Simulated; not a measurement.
# Isotope coefficient of the superconducting transition in LuAl₂ from McMillan's formula with a phonon-dependent Coulomb pseudopotential

An isotope coefficient well below one half is sometimes read as a sign that something other than phonons pairs the electrons. Before drawing that conclusion one needs to know what phonons alone would give. We ask this for LuAl₂, a cubic Laves phase whose filled 4f shell leaves no local moments to disturb the pairing.

## From the mass to the transition temperature

Let all atomic masses be multiplied by a common factor, with the force constants fixed. Harmonic phonon energies then scale as

ω ∝ M^(−1/2).

The coupling constant λ = η/(M⟨ω²⟩), where η is the electronic part, does not change, because M⟨ω²⟩ is a force constant. McMillan's formula, a fit to numerical solutions of the Eliashberg equations, reads

k_B T_c = (ω/1.2) exp[−1.04(1 + λ)/D], D = λ − μ\*(1 + 0.62λ).

If the exponent is fixed, T_c follows ω, and the isotope coefficient is

α = −d ln T_c/d ln M = 1/2.

The exponent is not quite fixed, however. The Coulomb repulsion μ is weakened by retardation, and the weakening depends on how far the phonon energy lies below the electronic energy E_el:

μ\* = μ/[1 + μ ln(E_el/ω)], hence dμ\*/d ln ω = μ\*².

Heavier atoms are slower, so μ\* falls and part of the loss in T_c is recovered. The exponent responds to μ\* at the rate

∂ln T_c/∂μ\* = −1.04(1 + λ)(1 + 0.62λ)/D².

Multiplying this rate by μ\*² and adding the direct effect of ω gives

α = ½[1 − 1.04(1 + λ)(1 + 0.62λ)μ\*²/D²].

For μ\* → 0 the value one half returns. When μ\* is not small beside D, the correction is large, and it can even reverse the sign of α.

## The numbers for LuAl₂

The coupling constant is computed, while μ\* is a conventional choice.

| quantity | symbol | value | unit | origin |
| --- | --- | --- | --- | --- |
| coupling constant | λ | 0.3803 | – | computed [1] |
| Coulomb pseudopotential | μ^* | 0.13 | – | chosen condition |
| transition temperature from the isotropic Eliashberg equations | T_c | 0.219 | K | computed [1] |
| relative increase of all atomic masses | δM/M | 5 | % | chosen condition |
| meshes of the full calculation: k mesh of the density; phonon wavevectors solved; fine mesh of the Fermi-surface sums (the scattering mesh) | meshes | 9×9×9; 3×3×3; 12×12×12 | – | computed [1] |
| size of the change of λ between the two finest scattering meshes | δλ | 2.9 | % | computed [1] |

[1] Computed: unnamed code, DFT PBEsol, scalar-relativistic, plane waves, PAW.

The denominator of the exponent is

D = 0.3803 − 0.1300 × (1 + 0.62 × 0.3803) = 0.2196.

The sensitivity to the pseudopotential follows:

−∂ln T_c/∂μ\* = 1.04 × (1 + 0.3803) × (1 + 0.62 × 0.3803)/0.2196² = 36.79.

The correction c is this sensitivity times μ\*²:

c = 36.79 × 0.1300² = 0.622.

The isotope coefficient is therefore

α = ½ × (1 − 0.622) = 0.189.

To see what McMillan's fitted numbers contribute, we repeat the argument with the simpler two-square-well form, T_c ∝ ω exp[−(1 + λ)/(λ − μ\*)]:

α_sw = ½[1 − (1 + λ)μ\*²/(λ − μ\*)²]

α_sw = ½ × (1 − 0.02333/0.06265) = 0.314.

With McMillan's α, a 5 % increase of all masses shifts the model's transition temperature by

δT_c = −α (δM/M) T_c = −0.189 × 0.05 × 0.219 K = −2.1 mK.

This is a variation on paper. Aluminium has only one stable isotope, and the natural isotopes of lutetium differ in mass by less than one per cent.

## Against the full equations

The reference uses the isotropic Eliashberg equations with the same λ and μ\*. For each species, the partial coefficient α_i = −∂ln T_c/∂ln M_i is taken at fixed force constants.

partial isotope coefficients of the full solution (computed: unnamed code, DFT PBEsol, scalar-relativistic, plane waves, PAW):

| species | α_i |
| --- | --- |
| Al | −0.0909 |
| Lu | 0.277 |

Their sum is the coefficient for a common mass factor:

α = 0.277 − 0.0909 = 0.186.

| quantity | by hand | reference | unit | hand value less reference |
| --- | --- | --- | --- | --- |
| isotope coefficient, McMillan's form | 0.189 | 0.186 (a) | – | +0.0030 (+1.6 %) |
| isotope coefficient, two-square-well form | 0.314 | 0.186 (a) | – | +0.128 (+69 %) |

(a) Full calculation, as in [1].

McMillan's form agrees with the full equations to 1.6 %. A common mass factor stretches the phonon spectrum without changing its shape, so the sum tests essentially one thing: how steeply ln T_c falls with μ\*. McMillan's numbers were fitted to equations of this same kind, and the agreement shows that the fit still gives this slope well at weak coupling. It is no test of T_c itself, which also depends on the prefactor and on the value of the exponent.

The two-square-well form is 69 % too high because it underestimates that steepness. It lacks the factor 1.04(1 + 0.62λ), about 1.3 here, and its larger denominator, 0.2503 in place of 0.2196, costs about another 1.3 once squared. The two omissions matter about equally and act in the same direction.

## How firm the value is

The formula and the reference share their inputs, so their agreement says nothing about errors in μ\* or λ. Differentiating α with respect to μ\* gives

δα = −c[1/μ\* + (1 + 0.62λ)/D] δμ\* ≈ −0.6 × (8 + 6) δμ\* ≈ −8 δμ\*.

A doubt of 0.02 in μ\*, which is usual for this parameter, moves α by about 0.16, nearly its whole value. For λ the result is

δα = c[(1 − 0.62μ\*)/D − 0.5/(1 + λ) − 0.31/(1 + 0.62λ)] δλ ≈ 2 δλ.

The semilocal functional, the omitted spin–orbit coupling and the coarse meshes all leave errors in λ; the last refinement of the scattering mesh alone changed it by 2.9 %. If the total error were ten per cent, α would move by about 0.08. Anharmonic and zero-point effects would add changes that neither the formula nor the reference contains.

## What the result says about LuAl₂

For the chosen μ\*, phonon pairing in LuAl₂ gives an isotope coefficient of about 0.19. A value far below one half would therefore be no evidence against phonons in this metal. The cause is weak coupling: the attraction exceeds the repulsion by so little that a small change in retardation matters. Whether the real metal superconducts at the model's T_c is a separate question, which this calculation does not settle.

The partial coefficients show something the closed formula cannot. If each species acted only by lowering one common phonon scale, the total α would be divided in proportion to these lowerings, and both coefficients would be positive. Yet the aluminium coefficient is negative: in the full equations, heavier aluminium raises T_c.

Aluminium is more than six times lighter than lutetium. In the full calculation the phonon branches form two groups with a gap between them, the lower mainly lutetium's and the upper mainly aluminium's, and each group carries about half of the coupling. A plausible reading of the signs follows. The attraction from the fast aluminium vibrations is the least retarded. Slowing them helps the pairs avoid the Coulomb repulsion, and this gain can outweigh the loss from the lower phonon energy. For the slow lutetium vibrations the loss prevails. McMillan's formula thus gives the right sum for LuAl₂, but its single phonon scale cannot describe the opposite roles of the two elements.

Wall times in the study that this comes from, which may hold more runs than are used here (PBEsol, LuAl2, 6 atoms, cutoff 420 eV), all on 1 × NVIDIA GB200 with 16 threads of Arm Neoverse V2, shared host:

| run | k-mesh | q-mesh | dense mesh | wall time |
| --- | --- | --- | --- | --- |
| cell relaxation | 6×6×6 | – | – | 2.5 s |
| DFPT phonons and electron-phonon coupling | 9×9×9 | 3×3×3 | 12×12×12 | 59 s |

[Starting structures of one or more of these runs were taken from the Materials Project.]
